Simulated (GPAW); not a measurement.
# BN: what the settings do to the optical spectrum, part 2 of 2

How far do the settings move the optical read-outs of BN? The cell comes from an older database entry, whose edges can differ from later determinations, mostly by under a per cent.

GPAW 26.7.0; DFT, PBE, plane-wave PAW (GPAW data sets), scalar-relativistic, RPA, optical limit.

So far. Step 5 (Scissors of 1.2 eV): ε∞ goes from 4.51 to 4.22 and the main peak goes from 11.6 to 12.8 eV, at about the same cost.

The database entry behind the starting cell has ideal inner coordinates that were not refined, so it need not match the best structure at ambient conditions.

## 6. Scissors of 1.6 eV (continued)

The runs together, line E ∥ x. Table of Im ε, E ∥ x by photon energy; read off at these points:

| photon energy (eV) | base run | scissors of 1.6 eV |
| --- | --- | --- |
| 0.00 | 0 | 0 |
| 0.50 | 0.00322 | 0.00222 |
| 1.00 | 0.00650 | 0.00447 |
| 1.50 | 0.00993 | 0.00679 |
| 2.00 | 0.0136 | 0.00923 |
| 2.50 | 0.0176 | 0.0118 |
| 3.00 | 0.0220 | 0.0147 |
| 3.50 | 0.0270 | 0.0178 |
| 4.00 | 0.0328 | 0.0212 |
| 4.50 | 0.0398 | 0.0252 |
| 5.00 | 0.0482 | 0.0297 |
| 5.50 | 0.0586 | 0.0351 |
| 6.00 | 0.0721 | 0.0415 |
| 6.50 | 0.0902 | 0.0493 |
| 7.00 | 0.116 | 0.0591 |
| 7.50 | 0.155 | 0.0717 |
| 8.00 | 0.226 | 0.0885 |
| 8.50 | 0.473 | 0.112 |
| 9.00 | 1.07 | 0.148 |
| 9.50 | 2.15 | 0.209 |
| 10.00 | 4.78 | 0.391 |
| 10.50 | 9.76 | 0.912 |
| 11.00 | 12.2 | 1.89 |
| 11.50 | 12.3 | 4.20 |
| 11.63 | 12.4 | 4.96 |
| 12.00 | 10.0 | 8.39 |
| 12.50 | 9.62 | 12.1 |
| 13.00 | 7.22 | 12.3 |
| 13.17 | 6.96 | 12.4 |
| 13.50 | 7.19 | 10.5 |
| 13.77 | 7.86 | 10.0 |

ε∞ goes from 4.51 to 4.13, at about the same cost.

## 7. Scissors of 2 eV

df.py reads:

```python
from gpaw.response.df import DielectricFunction

df = DielectricFunction('full.gpw', frequencies={'type': 'nonlinear', 'domega0': 0.03, 'omega2': 8},
                        ecut=50,
                        eta=0.15,
                        nbands=22,
                        eshift=2.0,
                        txt='df.txt')
for direction in ['x', 'z']:
    df.get_dielectric_function(xc='RPA', direction=direction, filename=f'df_{direction}.csv')
```

Launch:

```
$ OMP_NUM_THREADS=1 python df.py
```

Numbers of over 12 decimals in the logs are rounded to 6 here.

The log of the run:

```text
Using integrator: PointIntegrator
NonLinearFrequencyDescriptor(from 0.000 to 52.232 eV, 471 points)
Nonperiodic BCs:  [False False False]
Using integrator: PointIntegrator
NonLinearFrequencyDescriptor(from 0.000 to 52.232 eV, 471 points)
Nonperiodic BCs:  [False False False]

Calculating chi0 body with:
    Ground state adapter containing:
    Number of spins: 1
    Number of kpoints: 1575
    Number of irreducible kpoints: 165
    Number of completely occupied states: 8
    Number of partially occupied states: 8

    Linear response parametrization:
    q_c: [0.0, 0.0, 0.0]
[...]
Calculating chi0 optical extensions with:
    Ground state adapter containing:
    Number of spins: 1
    Number of kpoints: 1575
    Number of irreducible kpoints: 165
    Number of completely occupied states: 8
    Number of partially occupied states: 8

    Linear response parametrization:
    Number of frequency points: 471
    Planewave cutoff: 50.0
    Number of bands: 22
    Number of planewaves: 23
    Broadening (eta): 0.15
Integrating chi0 head and wings.

Symmetries of q_c:
    Direct symmetries (Uq -> q): 6
    Indirect symmetries (TUq -> q): 6
In total 12 allowed symmetries.

165 groups of equivalent kpoints. 89.523810% reduction.

Integral kind: spectral function wings
```

The job ended after 4.9 s (1 thread of Intel Xeon Platinum 8559C (Emerald Rapids), shared host; peak memory 0.21 GiB).

Read-outs, printed or worked out from the files:

```
electronic dielectric constant ε∞, mean over x, y and z (by symmetry where fewer were run) : 4.049
```

The runs together, line E ∥ x. The Im ε, E ∥ x by photon energy; read off at these points:

| photon energy (eV) | base run | scissors of 2 eV |
| --- | --- | --- |
| 0.000 | 0 | 0 |
| 0.250 | 0.00160 | 0.00101 |
| 0.500 | 0.00322 | 0.00203 |
| 0.750 | 0.00485 | 0.00306 |
| 1.000 | 0.00650 | 0.00410 |
| 1.250 | 0.00820 | 0.00515 |
| 1.500 | 0.00993 | 0.00623 |
| 1.750 | 0.0117 | 0.00733 |
| 2.000 | 0.0136 | 0.00845 |
| 2.250 | 0.0155 | 0.00962 |
| 2.500 | 0.0176 | 0.0108 |
| 2.750 | 0.0197 | 0.0121 |
| 3.000 | 0.0220 | 0.0134 |
| 3.250 | 0.0244 | 0.0147 |
| 3.500 | 0.0270 | 0.0162 |
| 3.750 | 0.0298 | 0.0177 |
| 4.000 | 0.0328 | 0.0193 |
| 4.250 | 0.0361 | 0.0209 |
| 4.500 | 0.0398 | 0.0228 |
| 4.750 | 0.0437 | 0.0247 |
| 5.000 | 0.0482 | 0.0267 |
| 5.250 | 0.0531 | 0.0290 |
| 5.500 | 0.0586 | 0.0314 |
| 5.750 | 0.0649 | 0.0340 |
| 6.000 | 0.0721 | 0.0369 |
| 6.250 | 0.0805 | 0.0400 |
| 6.500 | 0.0902 | 0.0435 |
| 6.750 | 0.102 | 0.0473 |
| 7.000 | 0.116 | 0.0516 |
| 7.250 | 0.133 | 0.0564 |
| 7.500 | 0.155 | 0.0619 |
| 7.750 | 0.184 | 0.0680 |
| 8.000 | 0.226 | 0.0752 |
| 8.250 | 0.302 | 0.0834 |
| 8.500 | 0.473 | 0.0931 |
| 8.750 | 0.698 | 0.105 |
| 9.000 | 1.07 | 0.118 |
| 9.250 | 1.52 | 0.136 |
| 9.500 | 2.15 | 0.157 |
| 9.750 | 3.11 | 0.186 |
| 10.000 | 4.78 | 0.229 |
| 10.250 | 6.99 | 0.304 |
| 10.500 | 9.76 | 0.475 |
| 10.750 | 12.1 | 0.702 |
| 11.000 | 12.2 | 1.07 |
| 11.250 | 12.3 | 1.52 |
| 11.500 | 12.3 | 2.16 |
| 11.633 | 12.4 | 2.47 |
| 11.750 | 11.9 | 3.12 |
| 12.000 | 10.0 | 4.79 |
| 12.250 | 10.1 | 7.01 |
| 12.500 | 9.62 | 9.75 |
| 12.750 | 8.08 | 12.1 |
| 13.000 | 7.22 | 12.3 |
| 13.250 | 6.89 | 12.3 |
| 13.500 | 7.19 | 12.3 |
| 13.599 | 7.60 | 12.5 |
| 13.750 | 7.85 | 11.9 |

ε∞ goes from 4.51 to 4.05, at about the same cost.

## 8. The ladder

Times are for 1 thread of Intel Xeon Platinum 8559C (Emerald Rapids), shared host. The runs compared:

| no. | run | electronic dielectric constant ε∞, mean over x, y and z (by symmetry where fewer were run) | time | memory (GiB) |
| --- | --- | --- | --- | --- |
| 1 | dielectric function, RPA | 4.513 | 4.8 s | 0.21 |
| 2 | scissors of 0.4 eV | 4.409 | 4.8 s | 0.21 |
| 3 | scissors of 0.8 eV | 4.311 | 4.9 s | 0.21 |
| 4 | scissors of 1.2 eV | 4.219 | 4.9 s | 0.21 |
| 5 | scissors of 1.6 eV | 4.132 | 5 s | 0.21 |
| 6 | scissors of 2 eV | 4.049 | 4.9 s | 0.21 |

## 9. Results

| Item | Value |
| --- | --- |
| electronic dielectric constant ε∞, mean over x, y and z (by symmetry where fewer were run) (RPA) | 4.51 |
| main peak of Im epsilon, first axis | 11.6 eV |

ε∞ moves most in “scissors of 2 eV” (-10 %), “scissors of 1.6 eV” (-8 %) and “scissors of 1.2 eV” (-7 %). Local fields change the static value along x from 4.62 to 4.45 (-4 %). Across the runs of step 8 the electronic dielectric constant ε∞, mean over x, y and z (by symmetry where fewer were run) runs from 4.05 (scissors of 2 eV) to 4.51 (dielectric function, RPA). Excitons and phonon-assisted transitions are missing; PBE gaps are as a rule too small, which pulls the onset down and ε∞ up. The sum runs over mesh points, so small or evenly spaced maxima can still be ripples of the mesh.

[Machine, clock and banner lines and Python warnings are left out of the logs.]

[Logs are printed without paths, hosts, clocks, repeated set-up lines and the standing remarks that a program may print on its own settings, such as how far it seeks lower states.]

[Hosts, paths, dates, database ids (printed as entryN), source tags and the programs' standing remarks are cut or masked in the printed files.]
